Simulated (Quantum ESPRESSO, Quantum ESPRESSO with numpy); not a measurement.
# ZnSe (Stilleite) under biaxial strain, [111] free, part 3 of 3

How do the gap, the valleys and the masses of ZnSe (Stilleite) change in a film strained to its substrate, grown along [111]? The cell was relaxed beforehand at this level; its volume lies 3.3 % over that of the starting entry.

Quantum ESPRESSO 7.5; DFT PBE, scalar-relativistic, plane waves, PseudoDojo norm-conserving pseudopotentials, table sr-pbe-0.4.1-standard.

So far, gap (eV): step 4 (band edges, strain +0 %) 1.16; step 8 (strain 0.005) 1.10; step 10 (strain -0.01) 1.18; step 12 (strain 0.01) 1.05; step 14 (strain -0.015) 1.18.

## 16. Band edges, strain +1.5 %

The input, bands.in:

```
&control
  verbosity = 'high'
   calculation = 'bands'
   prefix = 'x'
   outdir = './tmp'
   pseudo_dir = './pseudo'
/
&system
  nbnd = 26
   ibrav = 0
   nat = 2
   ntyp = 2
   ecutwfc = 86.0
   occupations = 'smearing'
   smearing = 'gaussian'
   degauss = 0.001
/
&electrons
  diago_full_acc = .true.
  diago_thr_init = 1.0d-9
   conv_thr = 1.0d-10
   mixing_beta = 0.7
   electron_maxstep = 100
/
ATOMIC_SPECIES
 Zn     65.3800  Zn.upf
 Se     78.9710  Se.upf
CELL_PARAMETERS angstrom
    -0.046051363    2.861601372    2.861601372
     2.861601372   -0.046051363    2.861601372
     2.861601372    2.861601372   -0.046051363
ATOMIC_POSITIONS crystal
 Zn     0.001244914   0.001244914   0.001244914
 Se     0.748755086   0.748755086   0.748755086
K_POINTS crystal
 106
   0.000000000  0.000000000  0.000000000 1
  -0.000058634  0.003643504  0.003643504 1
   0.003643504 -0.000058634  0.003643504 1
   0.003643504  0.003643504 -0.000058634 1
   0.002534886  0.002534886  0.005152693 1
  -0.002617807  0.002617807  0.000000000 1
   0.002534886  0.005152693  0.002534886 1
  -0.002617807  0.000000000  0.002617807 1
      [... 98 more points cut here ...]
```

The run is started by

```console
OMP_NUM_THREADS=1 mpirun -n 4 pw.x -nk 4 -in bands.in > bands.out
```

What it wrote:

```text
[banner, memory and clock lines left out]
Program PWSCF v.7.5

     Atomic positions and unit cell read from directory:
     ./tmp/x.save/

     Message from routine setup:
     using ibrav=0 with symmetry is DISCOURAGED, use correct ibrav instead

     G-vector sticks info

     bravais-lattice index     =            0
     lattice parameter (alat)  =       7.6481  a.u.
     unit-cell volume          =     323.9009 (a.u.)^3
     number of atoms/cell      =            2
     number of atomic types    =            2
     number of electrons       =        36.00
[...]
k = 0.0052 0.0000 0.0000 (  4365 PWs)   bands (ev):

[...]
18.9751  20.5160

          k = 0.0000 0.0052 0.0000 (  4365 PWs)   bands (ev):

[...]
18.9751  20.5160

          k = 0.0000 0.0000 0.0052 (  4365 PWs)   bands (ev):

[...]
18.9751  20.5160

     [... levels at further points cut ...]
          k = 0.0112-0.0112-0.0112 (  4371 PWs)   bands (ev):

[...]
-39.1984  -5.3337   1.2247   1.2249   1.2310   1.5468   1.5468   7.5167
     7.5543   7.6659   8.7091  13.3313  13.3381  13.6190  17.3561  18.9488
    18.9524  20.5014

     XML data file, pseudopotentials, collected wavefunctions
```

Run time: 23 s. Hardware: 4 MPI ranks of Arm Neoverse V2, shared host; peak memory 0.17 GiB.

Principal masses from central differences at 0.008 and 0.03 1/Å; none where several bands meet, where no mass tensor could be fitted or where the gap at the point is too small for a parabola; 0.04 and 0.08 1/Å away from Γ, extrapolated to zero step, since the plane-wave count jumps with k; none for the valence maximum, since another band lies close below it and the curvature changes within a few kT or between the two step lengths. Band extrema:

```tsv
band	point	k1	k2	k3	valleys in the zone	degeneracy	E - E_VBM (eV)	direct gap there (eV)	m1 (m_e)	m2 (m_e)	m3 (m_e)	DOS mass of one valley (m_e)	conductivity mass (m_e)	non-parabolicity (1/eV)
conduction	Γ	0	0	0	1	1	0.9994	0.9994	0.0852	0.0852	0.0866	0.0857	0.0857	0.94
valence	Γ	0	0	0	1	1	0	0.9994	-	-	-	-	-	-
```

The gap is 0.999 eV, -160 meV against the first member of the series.

## 17. Cell, strain -2 %

The cell differs from the one that the last finished run ended in (a 4.047 → 4.060 Å, b 4.047 → 4.060 Å, c 4.047 → 4.060 Å, α 61.1 → 58.5°, β 61.1 → 58.5°, γ 61.1 → 58.5°).

The input, relax.in:

```
&control
   calculation = 'relax'
   prefix = 'x'
   outdir = './tmp'
   pseudo_dir = './pseudo'
   tprnfor = .true.
   tstress = .true.
   forc_conv_thr = 1.5d-04
   etot_conv_thr = 1.0d-06
   nstep = 40
/
&system
   ibrav = 0
   nat = 2
   ntyp = 2
   ecutwfc = 86.0
   occupations = 'smearing'
   smearing = 'gaussian'
   degauss = 0.001
/
&electrons
   conv_thr = 1.0d-10
   mixing_beta = 0.7
   electron_maxstep = 100
/
&ions
/
ATOMIC_SPECIES
 Zn     65.3800  Zn.upf
 Se     78.9710  Se.upf
CELL_PARAMETERS angstrom
     0.062895696    2.870284543    2.870284543
     2.870284543    0.062895696    2.870284543
     2.870284543    2.870284543    0.062895696
ATOMIC_POSITIONS crystal
 Zn     0.000000000   0.000000000   0.000000000
 Se     0.750000000   0.750000000   0.750000000
K_POINTS automatic
 6 6 6 0 0 0
```

The run is started by

```console
OMP_NUM_THREADS=1 mpirun -n 4 pw.x -nk 4 -in relax.in > relax.out
```

What it wrote:

```text
[banner, memory and clock lines left out]
Program PWSCF v.7.5

     Message from routine setup:
     using ibrav=0 with symmetry is DISCOURAGED, use correct ibrav instead

     G-vector sticks info

     bravais-lattice index     =            0
     lattice parameter (alat)  =       7.6717  a.u.
     unit-cell volume          =     308.6662 (a.u.)^3
     number of atoms/cell      =            2
     number of atomic types    =            2
[...]
bfgs converged in   6 scf cycles and   5 bfgs steps
     (criteria: energy <  1.0E-06 Ry, force <  1.5E-04 Ry/Bohr)

     End of BFGS Geometry Optimization

     Final energy             =    -660.6592437313 Ry

     File ./tmp/x.bfgs deleted, as requested
Begin final coordinates

ATOMIC_POSITIONS (crystal)
Zn              -0.0018666920       -0.0018666920       -0.0018666920
Se               0.7518666920        0.7518666920        0.7518666920
End final coordinates

     XML data file, charge density, pseudopotentials, collected wavefunctions
[key lines of the parts left out:]
!    total energy              =    -660.65924373 Ry
the Fermi energy is     8.9462 ev
convergence has been achieved in   5 iterations
```

Run time: 50 s. Hardware: 4 MPI ranks; peak memory 0.17 GiB; 3.4 min of CPU time.

With a free strain of +1.29 %, built into this cell, the stress on the free axis is gone.

## 18. Band edges, strain -2 %

The input, bands.in:

```
&control
  verbosity = 'high'
   calculation = 'bands'
   prefix = 'x'
   outdir = './tmp'
   pseudo_dir = './pseudo'
/
&system
  nbnd = 26
   ibrav = 0
   nat = 2
   ntyp = 2
   ecutwfc = 86.0
   occupations = 'smearing'
   smearing = 'gaussian'
   degauss = 0.001
/
&electrons
  diago_full_acc = .true.
  diago_thr_init = 1.0d-9
   conv_thr = 1.0d-10
   mixing_beta = 0.7
   electron_maxstep = 100
/
ATOMIC_SPECIES
 Zn     65.3800  Zn.upf
 Se     78.9710  Se.upf
CELL_PARAMETERS angstrom
     0.062895696    2.870284543    2.870284543
     2.870284543    0.062895696    2.870284543
     2.870284543    2.870284543    0.062895696
ATOMIC_POSITIONS crystal
 Zn    -0.001866692  -0.001866692  -0.001866692
 Se     0.751866692   0.751866692   0.751866692
K_POINTS crystal
 106
   0.000000000  0.000000000  0.000000000 1
   0.000080081  0.003654560  0.003654560 1
   0.003654560  0.000080081  0.003654560 1
   0.003654560  0.003654560  0.000080081 1
   0.002640790  0.002640790  0.005168328 1
  -0.002527538  0.002527538  0.000000000 1
   0.002640790  0.005168328  0.002640790 1
  -0.002527538  0.000000000  0.002527538 1
      [... 98 more points cut here ...]
```

The run is started by

```console
OMP_NUM_THREADS=1 mpirun -n 4 pw.x -nk 4 -in bands.in > bands.out
```

What it wrote:

```text
[banner, memory and clock lines left out]
Program PWSCF v.7.5

     Atomic positions and unit cell read from directory:
     ./tmp/x.save/

     Message from routine setup:
     using ibrav=0 with symmetry is DISCOURAGED, use correct ibrav instead

     G-vector sticks info

     bravais-lattice index     =            0
     lattice parameter (alat)  =       7.6717  a.u.
     unit-cell volume          =     308.6662 (a.u.)^3
     number of atoms/cell      =            2
     number of atomic types    =            2
     number of electrons       =        36.00
[...]
k = 0.0052-0.0000-0.0000 (  4147 PWs)   bands (ev):

[...]
19.7959  21.3068

          k =-0.0000 0.0052-0.0000 (  4147 PWs)   bands (ev):

[...]
19.7959  21.3068

          k =-0.0000-0.0000 0.0052 (  4147 PWs)   bands (ev):

[...]
19.7959  21.3068

     [... levels at further points cut ...]
          k = 0.0112-0.0112-0.0112 (  4147 PWs)   bands (ev):

[...]
-38.5797  -4.9127   1.7773   1.7934   1.7936   2.1501   2.1501   8.1637
     8.3440   8.3756   9.5965  13.9015  14.2585  14.2672  18.2644  19.7667
    19.7712  21.3342

     XML data file, pseudopotentials, collected wavefunctions
```

It took 20 s on 4 MPI ranks; peak memory 0.17 GiB.

Principal masses from central differences at 0.008 and 0.03 1/Å; none where several bands meet, where no mass tensor could be fitted or where the gap at the point is too small for a parabola; 0.04 and 0.08 1/Å away from Γ, extrapolated to zero step, since the plane-wave count jumps with k. Band extrema:

```tsv
band	point	k1	k2	k3	valleys in the zone	degeneracy	E - E_VBM (eV)	direct gap there (eV)	m1 (m_e)	m2 (m_e)	m3 (m_e)	DOS mass of one valley (m_e)	conductivity mass (m_e)	non-parabolicity (1/eV)
conduction	Γ	0	0	0	1	1	1.184	1.184	0.0911	0.0966	0.0966	0.0947	0.0947	0.83
valence	Γ	0	0	0	1	2	0	1.184	-	-	-	-	-	-
```

The gap is 1.184 eV, +24 meV against the first member of the series.

## 19. Cell, strain +2 %

The cell differs from the one that the last finished run ended in (a 4.060 → 4.046 Å, b 4.060 → 4.046 Å, c 4.060 → 4.046 Å, α 58.5 → 61.4°, β 58.5 → 61.4°, γ 58.5 → 61.4°).

relax.in: that of step 17 with these lines changed.

```diff
@@ -31,5 +31,5 @@
 CELL_PARAMETERS angstrom
-     0.062895696    2.870284543    2.870284543
-     2.870284543    0.062895696    2.870284543
-     2.870284543    2.870284543    0.062895696
+    -0.060994395    2.860981752    2.860981752
+     2.860981752   -0.060994395    2.860981752
+     2.860981752    2.860981752   -0.060994395
 ATOMIC_POSITIONS crystal
```

The run is started by

```console
OMP_NUM_THREADS=1 mpirun -n 4 pw.x -nk 4 -in relax.in > relax.out
```

What it wrote:

```text
[banner, memory and clock lines left out]
Program PWSCF v.7.5

     Message from routine setup:
     using ibrav=0 with symmetry is DISCOURAGED, use correct ibrav instead

     G-vector sticks info

     bravais-lattice index     =            0
     lattice parameter (alat)  =       7.6468  a.u.
     unit-cell volume          =     326.1675 (a.u.)^3
     number of atoms/cell      =            2
     number of atomic types    =            2
[...]
bfgs converged in   6 scf cycles and   5 bfgs steps
     (criteria: energy <  1.0E-06 Ry, force <  1.5E-04 Ry/Bohr)

     End of BFGS Geometry Optimization

     Final energy             =    -660.6593539041 Ry

     File ./tmp/x.bfgs deleted, as requested
Begin final coordinates

ATOMIC_POSITIONS (crystal)
Zn               0.0016231582        0.0016231582        0.0016231582
Se               0.7483768418        0.7483768418        0.7483768418
End final coordinates

     XML data file, charge density, pseudopotentials, collected wavefunctions
[key lines of the parts left out:]
!    total energy              =    -660.65935390 Ry
the Fermi energy is     7.8265 ev
convergence has been achieved in   4 iterations
```

Elapsed: 49 s, on 4 MPI ranks; peak memory 0.17 GiB; 3.2 min of CPU time.

With a free strain of -1.19 %, built into this cell, the stress on the free axis is gone.

## 20. Band edges, strain +2 %

The input, bands.in:

```
&control
  verbosity = 'high'
   calculation = 'bands'
   prefix = 'x'
   outdir = './tmp'
   pseudo_dir = './pseudo'
/
&system
  nbnd = 26
   ibrav = 0
   nat = 2
   ntyp = 2
   ecutwfc = 86.0
   occupations = 'smearing'
   smearing = 'gaussian'
   degauss = 0.001
/
&electrons
  diago_full_acc = .true.
  diago_thr_init = 1.0d-9
   conv_thr = 1.0d-10
   mixing_beta = 0.7
   electron_maxstep = 100
/
ATOMIC_SPECIES
 Zn     65.3800  Zn.upf
 Se     78.9710  Se.upf
CELL_PARAMETERS angstrom
    -0.060994395    2.860981752    2.860981752
     2.860981752   -0.060994395    2.860981752
     2.860981752    2.860981752   -0.060994395
ATOMIC_POSITIONS crystal
 Zn     0.001623158   0.001623158   0.001623158
 Se     0.748376842   0.748376842   0.748376842
K_POINTS crystal
 106
   0.000000000  0.000000000  0.000000000 1
  -0.000077660  0.003642715  0.003642715 1
   0.003642715 -0.000077660  0.003642715 1
   0.003642715  0.003642715 -0.000077660 1
   0.002520874  0.002520874  0.005151577 1
  -0.002630703  0.002630703  0.000000000 1
   0.002520874  0.005151577  0.002520874 1
  -0.002630703  0.000000000  0.002630703 1
      [... 98 more points cut here ...]
```

The run is started by

```console
OMP_NUM_THREADS=1 mpirun -n 4 pw.x -nk 4 -in bands.in > bands.out
```

What it wrote:

```text
[banner, memory and clock lines left out]
Program PWSCF v.7.5

     Atomic positions and unit cell read from directory:
     ./tmp/x.save/

     Message from routine setup:
     using ibrav=0 with symmetry is DISCOURAGED, use correct ibrav instead

     G-vector sticks info

     bravais-lattice index     =            0
     lattice parameter (alat)  =       7.6468  a.u.
     unit-cell volume          =     326.1675 (a.u.)^3
     number of atoms/cell      =            2
     number of atomic types    =            2
     number of electrons       =        36.00
[...]
k = 0.0052 0.0000 0.0000 (  4417 PWs)   bands (ev):

[...]
18.8622  20.3903

          k = 0.0000 0.0052 0.0000 (  4417 PWs)   bands (ev):

[...]
18.8622  20.3903

          k = 0.0000 0.0000 0.0052 (  4417 PWs)   bands (ev):

[...]
18.8622  20.3903

     [... levels at further points cut ...]
          k = 0.0112-0.0112-0.0112 (  4405 PWs)   bands (ev):

[...]
-39.2834  -5.3926   1.1447   1.1448   1.1520   1.4608   1.4608   7.4050
     7.4433   7.5849   8.5801  13.2057  13.2122  13.5857  17.2330  18.8356
    18.8404  20.3764

     XML data file, pseudopotentials, collected wavefunctions
```

Elapsed: 23 s, on 4 MPI ranks; peak memory 0.17 GiB; 90 s of CPU time.

Principal masses from central differences at 0.008 and 0.03 1/Å; none where several bands meet, where no mass tensor could be fitted or where the gap at the point is too small for a parabola; 0.04 and 0.08 1/Å away from Γ, extrapolated to zero step, since the plane-wave count jumps with k. Band extrema:

```tsv
band	point	k1	k2	k3	valleys in the zone	degeneracy	E - E_VBM (eV)	direct gap there (eV)	m1 (m_e)	m2 (m_e)	m3 (m_e)	DOS mass of one valley (m_e)	conductivity mass (m_e)	non-parabolicity (1/eV)
conduction	Γ	0	0	0	1	1	0.9511	0.9511	0.084	0.084	0.0853	0.0844	0.0844	0.96
valence	Γ	0	0	0	1	1	0	0.9511	0.0777	5.27	5.27	1.29	0.227	6.2
```

The gap is 0.951 eV, -208 meV against the first member of the series.

## 21. The series

This step: DFT PBE, scalar-relativistic, plane waves, PseudoDojo norm-conserving pseudopotentials, table sr-pbe-0.4.1-standard (Quantum ESPRESSO with numpy post-processing).

In-plane strain imposed, axis 111 free. Series, by row:

```tsv
imposed strain	strain of the first free axis	strain of the second free axis	pressure (GPa)	volume (Å³/atom)	gap (eV)	VBM	CBM	electron conductivity mass (m_e)	hole conductivity mass (m_e)	next valence level below the top (eV)
-0.02	0.01293	-	1.71	22.87	1.184	Γ	Γ	0.0947	0.722	-
-0.015	0.00951	-	1.27	23.03	1.184	Γ	Γ	0.0936	0.746	-
-0.01	0.00631	-	0.84	23.19	1.179	Γ	Γ	0.0924	0.78	0.0956
-0.005	0.00316	-	0.42	23.35	1.17	Γ	Γ	0.0911	0.803	0.046
0	0	-	0.01	23.51	1.159	Γ	Γ	0.0897	0.741	-
0.005	-0.00303	-	-0.38	23.67	1.104	Γ	Γ	0.0883	-	0.0416
0.01	-0.00607	-	-0.76	23.84	1.051	Γ	Γ	0.087	-	0.0797
0.015	-0.00911	-	-1.11	24	0.9994	Γ	Γ	0.0857	-	0.1143
0.02	-0.01194	-	-1.47	24.17	0.9511	Γ	Γ	0.0844	0.227	-
```

## 22. Summary of results

| Item | Value |
| --- | --- |
| strain -2 % | gap 1.184 eV, electron conductivity mass 0.0947 mₑ |
| strain -1.5 % | gap 1.184 eV, electron conductivity mass 0.0936 mₑ |
| strain -1 % | gap 1.179 eV, electron conductivity mass 0.0924 mₑ |
| strain -0.5 % | gap 1.170 eV, electron conductivity mass 0.0911 mₑ |
| strain +0 % | gap 1.159 eV, electron conductivity mass 0.0897 mₑ |
| strain +0.5 % | gap 1.104 eV, electron conductivity mass 0.0883 mₑ |
| strain +1 % | gap 1.051 eV, electron conductivity mass 0.087 mₑ |
| strain +1.5 % | gap 0.999 eV, electron conductivity mass 0.0857 mₑ |
| strain +2 % | gap 0.951 eV, electron conductivity mass 0.0844 mₑ |

What this shows: Under compression the gap changes by +12 meV for each per cent of compression (line through 5 points, worst residual 4 meV). Under tension the gap changes by -104 meV for each per cent of tension (line through 5 points, worst residual 2 meV). At small strain the free axis responds with -0.62 times the imposed strain. The strain splits the valence top: the next level lies 96 meV below it at -1 % and 80 meV below it at +1 %. Without spin–orbit coupling, spacings that are not well above its splitting, and the hole masses, are not those of the real crystal. The structure type is kept, and no dislocations or phase changes relieve the strain. Valleys keep the names that they have in the unstrained crystal. Masses in the series are curvatures where the edge is a single band and thermal averages where it is degenerate or crowded, so they are not all alike in kind. Semilocal functionals usually give gaps that are too small, and light masses that are too light along with them. Spin–orbit coupling is left out, which can shift and split bands of the heavier elements.

[Launcher and loader lines and one remark on files are left out of these logs.]

[Logs are printed without paths, hosts, clocks, repeated set-up lines and the standing remarks that a program may print on its own settings, such as how far it seeks lower states.]

[Hosts, paths, dates, database ids (printed as entryN), source tags and the programs' standing remarks are cut or masked in the printed files.]
